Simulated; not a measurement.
## The vacancy V_N in GaN (P6_3mc) at charge +2

Aim: the structure, spin and electronic states of V_N in GaN (P6_3mc) with charge +2. The model is a cell of 72 host atoms with 1 N taken out.

Program: an electronic-structure code. Level of theory: plane-wave PAW DFT, r2SCAN and HSE06; relaxation and single points of a defect supercell at fixed charge in a uniform background. Results are calculated unless marked as measured.

Most raw output is cut from this account.

### 1. The starting structure

The cell holds 71 atoms: 36 Ga and 35 N. Its edges and angles: a = 9.549 Å, b = 9.549 Å, c = 10.367 Å, α = 90.0°, β = 90.0°, γ = 120.0°. It derives from GaN (space group P6_3mc). Nearest the centre at fractional (0.556, 0.444, 0.438): Ga26 at 1.95 Å, Ga57 at 1.95 Å, Ga34 at 1.95 Å, Ga33 at 1.95 Å, N28 at 3.18 Å, N59 at 3.18 Å, N35 at 3.18 Å, N32 at 3.18 Å. The cell carries charge +2.

Structure file:

```xyz
71
Lattice="9.5493 0.0000 0.0000 -4.7746 8.2699 0.0000 0.0000 0.0000 10.3672" Properties=species:S:1:pos:R:3 pbc="T T T"
Ga    1.5915    0.9189    2.5871
Ga    0.0000    1.8377    5.1789
N     1.5915    0.9189    4.5403
N     0.0000    1.8377    1.9485
Ga    1.5915    0.9189    7.7707
Ga    0.0000    1.8377   10.3625
N     1.5915    0.9189    9.7239
N     0.0000    1.8377    7.1321
Ga    0.0000    3.6755    2.5871
Ga   -1.5916    4.5944    5.1789
N     0.0000    3.6755    4.5403
N    -1.5916    4.5944    1.9485
Ga    0.0000    3.6755    7.7707
Ga   -1.5916    4.5944   10.3625
N     0.0000    3.6755    9.7239
N    -1.5916    4.5944    7.1321
Ga   -1.5916    6.4322    2.5871
Ga   -3.1831    7.3510    5.1789
N    -1.5916    6.4322    4.5403
N    -3.1831    7.3510    1.9485
Ga   -1.5916    6.4322    7.7707
Ga   -3.1831    7.3510   10.3625
N    -1.5916    6.4322    9.7239
N    -3.1831    7.3510    7.1321
Ga    4.7747    0.9189    2.5871
Ga    3.1831    1.8377    5.1789
N     4.7747    0.9189    4.5403
N     3.1831    1.8377    1.9485
Ga    4.7747    0.9189    7.7707
Ga    3.1831    1.8377   10.3625
N     4.7747    0.9189    9.7239
N     3.1831    1.8377    7.1321
Ga    3.1832    3.6755    2.5871
Ga    1.5915    4.5944    5.1789
N     1.5915    4.5944    1.9485
Ga    3.1832    3.6755    7.7707
Ga    1.5915    4.5944   10.3625
N     3.1832    3.6755    9.7239
N     1.5915    4.5944    7.1321
Ga    1.5916    6.4322    2.5871
Ga    0.0000    7.3510    5.1789
N     1.5916    6.4322    4.5403
N     0.0000    7.3510    1.9485
Ga    1.5916    6.4322    7.7707
Ga    0.0000    7.3510   10.3625
N     1.5916    6.4322    9.7239
N     0.0000    7.3510    7.1321
Ga    7.9577    0.9189    2.5871
Ga    6.3662    1.8377    5.1789
N     7.9577    0.9189    4.5403
N     6.3662    1.8377    1.9485
Ga    7.9577    0.9189    7.7707
Ga    6.3662    1.8377   10.3625
N     7.9577    0.9189    9.7239
N     6.3662    1.8377    7.1321
Ga    6.3662    3.6755    2.5871
Ga    4.7746    4.5944    5.1789
N     6.3662    3.6755    4.5403
N     4.7746    4.5944    1.9485
Ga    6.3662    3.6755    7.7707
Ga    4.7746    4.5944   10.3625
N     6.3662    3.6755    9.7239
N     4.7746    4.5944    7.1321
Ga    4.7746    6.4322    2.5871
Ga    3.1831    7.3510    5.1789
N     4.7746    6.4322    4.5403
N     3.1831    7.3510    1.9485
Ga    4.7746    6.4322    7.7707
Ga    3.1831    7.3510   10.3625
N     4.7746    6.4322    9.7239
N     3.1831    7.3510    7.1321
```

Known beforehand: the electronic dielectric constant, (5.84, 5.84, 6.02), and the static one, (10.10, 10.10, 11.18), computed on the host (DFPT, PBEsol).

The cell's shortest repeat is 9.5 Å.

Spin is on, and the cell's moment is fixed at 1 μB.

### 2. Geometry, r2SCAN

Random displacements of about 0.05 Å break the site symmetry at the start, so that the relaxation can reach a distorted minimum if there is one. Forces are taken at one point at (¼, ¼, ¼). The cell holds 2 electrons fewer than the neutral one, with a uniform background that keeps it neutral on the whole. The electron count is odd, so at least one spin is unpaired; this run locks the moment at 1 μB.

File qp2_M1.relax/input.yaml:

```yaml
crystal:
  lattice:
    - [3.18308641, 0.0, 0.0]
    - [-1.5915432, 2.75663369, 0.0]
    - [0.0, 0.0, 5.18358056]
  atoms:
    - { symbol: Ga, position: [0.666667, 0.333333, 0.499108] }
    - { symbol: Ga, position: [0.333333, 0.666667, 0.999108] }
    - { symbol: "N", position: [0.666667, 0.333333, 0.875892] }
    - { symbol: "N", position: [0.333333, 0.666667, 0.375892] }
  supercell: [3, 3, 2]
  defects: [{ vacancy: 34 }]
total_charge: 2
basis:
  ecutwfc: 500
  xc_grid: 2
hamiltonian:
  xc: r2scan
kpoints:
  mp_grid: { grid: [1, 1, 1], shift: [0.25, 0.25, 0.25] }
magnetization:
  spin_polarized: true
  initial_magnetization: 1
  spin_locking: { lock_magnetization: hard }
scf:
  occupations: { method: fixed }
  max_iter: 60
output:
  forces: true
  charged_corrections:
    epsilon: [5.84, 5.84, 6.02]
    static_epsilon: [10.1, 10.1, 11.18]
    defect_position: [0.555556, 0.444444, 0.437946]
relax:
  f_tol: 0.02
  max_steps: 60
  random_displacement: { amplitude: 0.05, seed: 2140 }
checkpoint:
  write: "../qp2_M1.relax.run"
  compress: false
  write_wavefunctions: true
  write_every: 100000
```

On the command line:

```bash
$ dft run input.yaml --threads 32 --pin off --max-ram 84787MiB --backend cuda --events-out ev --progress --plain --runs-dir out --max-vram 78GiB
```

The job ended after 8.7 s (1 × NVIDIA GB200 with 32 threads of Arm Neoverse V2, shared host; peak memory 2.4 GiB).

Step by step:

| step | energy less that of the first step (eV) | largest force component (eV/Å) |
| --- | --- | --- |
| 1 | 0.0000 | 2.0850 |
| 2 | -1.7524 | 1.0509 |
| 3 | -2.2281 | 0.7790 |
| 4 | -2.4034 | 0.1187 |
| 5 | -2.4060 | 0.0193 |
| 6 | -2.4060 | 0.0193 |

The atoms that moved most (Å, from the sites as typed, ahead of the random displacement, the mean shift of all atoms taken out):

| atom | dx | dy | dz | length |
| --- | --- | --- | --- | --- |
| Ga33 | -0.001 | 0.003 | -0.259 | 0.259 |
| Ga26 | 0.000 | -0.179 | 0.071 | 0.193 |
| Ga57 | 0.151 | 0.090 | 0.071 | 0.189 |
| Ga34 | -0.135 | 0.075 | 0.063 | 0.167 |
| Ga37 | -0.024 | 0.010 | -0.034 | 0.043 |
| Ga30 | -0.005 | -0.018 | -0.032 | 0.037 |
| Ga61 | 0.010 | 0.011 | -0.032 | 0.036 |
| Ga29 | 0.024 | -0.008 | 0.016 | 0.030 |

The largest force component ends at 0.0193 eV/Å, within the tolerance of 0.02 eV/Å. The energy fell by 2.41 eV, counted from the randomly displaced start.

Neighbours of the ideal centre at the end:

| atom | distance (Å) |
| --- | --- |
| Ga34 | 2.113 |
| Ga57 | 2.131 |
| Ga26 | 2.145 |
| Ga33 | 2.208 |
| N42 | 3.170 |
| N58 | 3.170 |
| N66 | 3.173 |
| N59 | 3.173 |
| N28 | 3.177 |
| N35 | 3.179 |
| N27 | 3.181 |
| N11 | 3.181 |
| N39 | 3.184 |
| N3 | 3.185 |
| N63 | 3.185 |
| N32 | 3.191 |

### 3. Single point on the relaxed structure

The relaxed structure is kept and the sampling changed to a 2×2×2 shifted mesh. This run also reports how far each state near the gap is spread, and the spin density at the nuclei.

The sampling is now a 2×2×2 shifted mesh.

File qp2_M1.semi/input.yaml:

```yaml
crystal:
  checkpoint: "../qp2_M1.relax.run"
  host: checkpoint
total_charge: 2
basis:
  ecutwfc: 500
  xc_grid: 2
hamiltonian:
  xc: r2scan
kpoints:
  mp_grid: { grid: [2, 2, 2], shift: [0.5, 0.5, 0.5] }
magnetization:
  spin_polarized: true
  initial_magnetization: 1
  spin_locking: { lock_magnetization: hard }
scf:
  occupations: { method: fixed }
  max_iter: 60
output:
  forces: true
  charged_corrections:
    epsilon: [5.84, 5.84, 6.02]
    static_epsilon: [10.1, 10.1, 11.18]
    defect_position: [0.555556, 0.444444, 0.437946]
  eigenvalues: true
  eigenstates: { localisation: true }
  efg: {}
checkpoint:
  read: "../qp2_M1.relax.run"
  write: "../qp2_M1.semi.run"
  compress: false
  write_wavefunctions: false
  write_every: 100000
```

Wall time 8.1 s (1 × NVIDIA GB200 with 32 threads); peak memory 2.6 GiB.

Under r2SCAN at a 2×2×2 shifted mesh the largest force component on this structure is 0.06 eV/Å.

States next to the filling edge at the first k-point, on the run's own zero (eigenstates.tsv). The participation number counts the atoms that a state is spread over, of 71; bands count from 0.

| spin | band | energy (eV) | occupation | participation | largest share on | share |
| --- | --- | --- | --- | --- | --- | --- |
| down | 314 | 8.636 | 1.00 | 39.4 | N71 | 0.06 |
| down | 315 | 8.732 | 1.00 | 40.9 | N46 | 0.05 |
| down | 316 | 8.749 | 1.00 | 39.9 | N62 | 0.06 |
| down | 317 | 8.815 | 1.00 | 37.5 | N12 | 0.05 |
| down | 318 | 9.003 | 1.00 | 41.7 | N50 | 0.04 |
| down | 319 | 9.066 | 1.00 | 38.0 | N23 | 0.05 |
| down | 320 | 10.537 | 0.00 | 12.5 | Ga34 | 0.15 |
| down | 321 | 12.723 | 0.00 | 14.5 | Ga57 | 0.18 |
| down | 322 | 13.054 | 0.00 | 13.2 | Ga33 | 0.23 |
| down | 323 | 13.138 | 0.00 | 12.7 | Ga34 | 0.21 |
| down | 324 | 13.610 | 0.00 | 44.6 | Ga57 | 0.08 |
| up | 315 | 8.719 | 1.00 | 40.7 | N46 | 0.05 |
| up | 316 | 8.736 | 1.00 | 39.4 | N62 | 0.06 |
| up | 317 | 8.803 | 1.00 | 37.7 | N12 | 0.05 |
| up | 318 | 8.990 | 1.00 | 41.4 | N50 | 0.04 |
| up | 319 | 9.055 | 1.00 | 37.5 | N23 | 0.05 |
| up | 320 | 9.595 | 1.00 | 14.5 | Ga34 | 0.14 |
| up | 321 | 12.457 | 0.00 | 11.2 | Ga57 | 0.20 |
| up | 322 | 12.809 | 0.00 | 13.0 | Ga34 | 0.20 |
| up | 323 | 12.848 | 0.00 | 11.9 | Ga33 | 0.23 |
| up | 324 | 13.519 | 0.00 | 55.1 | Ga57 | 0.06 |
| up | 325 | 14.133 | 0.00 | 50.8 | Ga26 | 0.06 |

Under r2SCAN at the first k-point of a 2×2×2 shifted mesh, the highest filled state is spin up, spread over 14 of 71 atoms, and the lowest empty one, 0.94 eV above it, is spin down, spread over 12 of 71 atoms.

The largest moments in the atoms' spheres: N39 0.03, N63 0.03, N32 0.03, N3 0.03, N66 0.03, N42 0.02 μB.

Contact couplings A = (2/3) μ0 ge μB gN μN ρs / (2S h), for each element's most abundant magnetic isotope:

| atom | isotope | distance from the centre (Å) | contact spin density (e/Å³) | A (MHz) |
| --- | --- | --- | --- | --- |
| Ga34 | 69Ga | 2.11 | 0.673 | 107.3 |
| Ga57 | 69Ga | 2.13 | 0.450 | 71.7 |
| Ga26 | 69Ga | 2.15 | 0.434 | 69.2 |
| Ga36 | 69Ga | 3.24 | 0.279 | 44.5 |
| Ga10 | 69Ga | 4.90 | 0.192 | 30.6 |
| Ga41 | 69Ga | 4.90 | 0.192 | 30.6 |
| Ga33 | 69Ga | 2.21 | -0.140 | -22.2 |
| Ga18 | 69Ga | 4.90 | 0.136 | 21.8 |
| Ga44 | 69Ga | 4.55 | -0.0270 | -4.3 |
| Ga13 | 69Ga | 4.56 | -0.0270 | -4.3 |

### 4. Relaxing the atoms, HSE06

A change of functional changes the forces, most of all where a carrier localises, so the structure is relaxed again under HSE06.

The sampling is now one point at (¼, ¼, ¼).

File qp2_M1.hrelax/input.yaml:

```yaml
crystal:
  checkpoint: "../qp2_M1.relax.run"
  host: checkpoint
total_charge: 2
basis:
  ecutwfc: 420
  xc_grid: 2
hamiltonian:
  xc: hse06
kpoints:
  mp_grid: { grid: [1, 1, 1], shift: [0.25, 0.25, 0.25] }
magnetization:
  spin_polarized: true
  initial_magnetization: 1
  spin_locking: { lock_magnetization: hard }
scf:
  occupations: { method: fixed }
  max_iter: 60
output:
  forces: true
  charged_corrections:
    epsilon: [5.84, 5.84, 6.02]
    static_epsilon: [10.1, 10.1, 11.18]
    defect_position: [0.555556, 0.444444, 0.437946]
relax:
  f_tol: 0.03
  max_steps: 40
  escape_saddle: false
checkpoint:
  write: "../qp2_M1.hrelax.run"
  compress: false
  write_wavefunctions: true
  write_every: 100000
```

Run time: 28 s. Hardware: 1 × NVIDIA GB200 with 32 threads; peak memory 2.8 GiB.

Relaxation path:

| step | energy less that of the first step (eV) | largest force component (eV/Å) |
| --- | --- | --- |
| 1 | 0.0000 | 0.1423 |
| 2 | -0.0037 | 0.0343 |
| 3 | -0.0043 | 0.0110 |

The atoms that moved most (Å):

| atom | dx | dy | dz | length |
| --- | --- | --- | --- | --- |
| Ga33 | 0.001 | -0.003 | -0.018 | 0.018 |
| Ga34 | -0.012 | 0.010 | 0.004 | 0.017 |
| Ga57 | 0.009 | 0.005 | 0.003 | 0.011 |
| Ga26 | -0.002 | -0.008 | 0.003 | 0.008 |

The largest force component ends at 0.0110 eV/Å, within the tolerance of 0.03 eV/Å. The energy fell by 0.00 eV.

The atoms nearest to the centre after the run:

| atom | distance (Å) |
| --- | --- |
| Ga34 | 2.130 |
| Ga57 | 2.142 |
| Ga26 | 2.153 |
| Ga33 | 2.226 |
| N58 | 3.171 |
| N66 | 3.172 |
| N42 | 3.173 |
| N59 | 3.173 |
| N35 | 3.178 |
| N27 | 3.178 |
| N28 | 3.180 |
| N11 | 3.181 |
| N63 | 3.185 |
| N39 | 3.185 |
| N3 | 3.186 |
| N32 | 3.191 |

### 5. Levels and charges at this geometry

This run also reports how far each state near the gap is spread, and the spin density at the nuclei.

File qp2_M1.hyb/input.yaml:

```yaml
crystal:
  checkpoint: "../qp2_M1.hrelax.run"
  host: checkpoint
total_charge: 2
basis:
  ecutwfc: 420
  xc_grid: 2
hamiltonian:
  xc: hse06
kpoints:
  mp_grid: { grid: [1, 1, 1], shift: [0.25, 0.25, 0.25] }
magnetization:
  spin_polarized: true
  initial_magnetization: 1
  spin_locking: { lock_magnetization: hard }
scf:
  occupations: { method: fixed }
  max_iter: 60
output:
  forces: true
  charged_corrections:
    epsilon: [5.84, 5.84, 6.02]
    static_epsilon: [10.1, 10.1, 11.18]
    defect_position: [0.555556, 0.444444, 0.437946]
  eigenvalues: true
  eigenstates: { localisation: true }
  efg: {}
checkpoint:
  read: "../qp2_M1.hrelax.run"
  write: "../qp2_M1.hyb.run"
  compress: false
  write_wavefunctions: false
  write_every: 100000
```

Elapsed: 15 s, on 1 × NVIDIA GB200 with 32 threads; peak memory 3 GiB; 2.9 min of CPU time.

Under HSE06 at one point at (¼, ¼, ¼), the highest filled state is spin up, spread over 13 of 71 atoms, and the lowest empty one, 1.42 eV above it, is spin down, spread over 12 of 71 atoms.

The largest moments in the atoms' spheres: N66 0.04, N3 0.04, N39 0.02, N63 0.02, N32 0.02, N42 0.02 μB.

Isotropic hyperfine couplings from the contact spin densities (Fermi contact term with core polarisation, no dipolar part), the largest:

| atom | isotope | distance from the centre (Å) | contact spin density (e/Å³) | A (MHz) |
| --- | --- | --- | --- | --- |
| Ga34 | 69Ga | 2.13 | 0.695 | 110.8 |
| Ga36 | 69Ga | 3.24 | 0.262 | 41.7 |
| Ga57 | 69Ga | 2.14 | 0.220 | 35.1 |
| Ga18 | 69Ga | 4.90 | -0.214 | -34.2 |
| Ga26 | 69Ga | 2.15 | 0.210 | 33.5 |

### 6. Outcome

```json
{"charge": "+2", "total moment": "1.00 μB, locked in the input", "energy gained in the first finished relaxation of this state as set up": "2.41 eV, from the randomly displaced start", "largest displacement from the ideal sites (HSE06)": "0.28 Å, counted against the far atoms", "atoms nearest to the centre (HSE06)": "Ga 2.13, Ga 2.14, Ga 2.15, Ga 2.23, N 3.17, N 3.17, N 3.17, N 3.17, N 3.18, N 3.18, N 3.18, N 3.18, N 3.18, N 3.19 Å", "highest filled state at the first k-point (r2SCAN, 2×2×2 shifted mesh)": "spin up, spread over 14 of 71 atoms", "lowest empty state at the first k-point (r2SCAN, 2×2×2 shifted mesh)": "0.94 eV above it, spin down, spread over 12 of 71 atoms", "largest moment in an atom's sphere (r2SCAN, 2×2×2 shifted mesh)": "0.03 μB on N39, 3.2 Å from the centre; 2 others come within a tenth of that", "largest contact hyperfine coupling (r2SCAN, 2×2×2 shifted mesh)": "107 MHz (69Ga, Ga34)", "highest filled state at the first k-point (HSE06, one point at (¼, ¼, ¼))": "spin up, spread over 13 of 71 atoms", "lowest empty state at the first k-point (HSE06, one point at (¼, ¼, ¼))": "1.42 eV above it, spin down, spread over 12 of 71 atoms", "largest moment in an atom's sphere (HSE06, one point at (¼, ¼, ¼))": "0.04 μB on N66, 3.2 Å from the centre; 1 other comes within a tenth of that", "largest contact hyperfine coupling (HSE06, one point at (¼, ¼, ¼))": "111 MHz (69Ga, Ga34)"}
```

What this shows: At charge +2 the cell relaxes by 2.41 eV from its start (a figure that depends in part on that start) in its first finished relaxation; after the last one (HSE06) atoms stand up to 0.28 Å from the ideal sites; at the first k-point (r2SCAN, 2×2×2 shifted mesh) the highest filled state is spread over 14 of 71 atoms and the lowest empty one lies 0.94 eV above it. The energy fell by 2.406 eV from the randomly displaced start; against the sites as typed, Ga33 ends farthest off, by 0.26 Å, once the mean shift is taken out. Under HSE06, first to last step the energy falls by 0.004 eV; the largest move, 0.018 Å, is that of Ga33. Limits (HSE06 results): one k-point off the zone centre stands for the whole zone.

[Logs are printed without paths, hosts, clocks, repeated set-up lines and the standing remarks that a program may print on its own settings, such as how far it seeks lower states.]

[Hosts, paths, dates, database ids (printed as entryN), source tags and the programs' standing remarks are cut or masked in the printed files.]

[A defect's name tells the site on which it was built; relaxed atoms can leave that site.]

[For some hosts the program warned that the k-mesh of the response run may be too coarse for force constants and the static dielectric constant; such warnings are not shown here.]
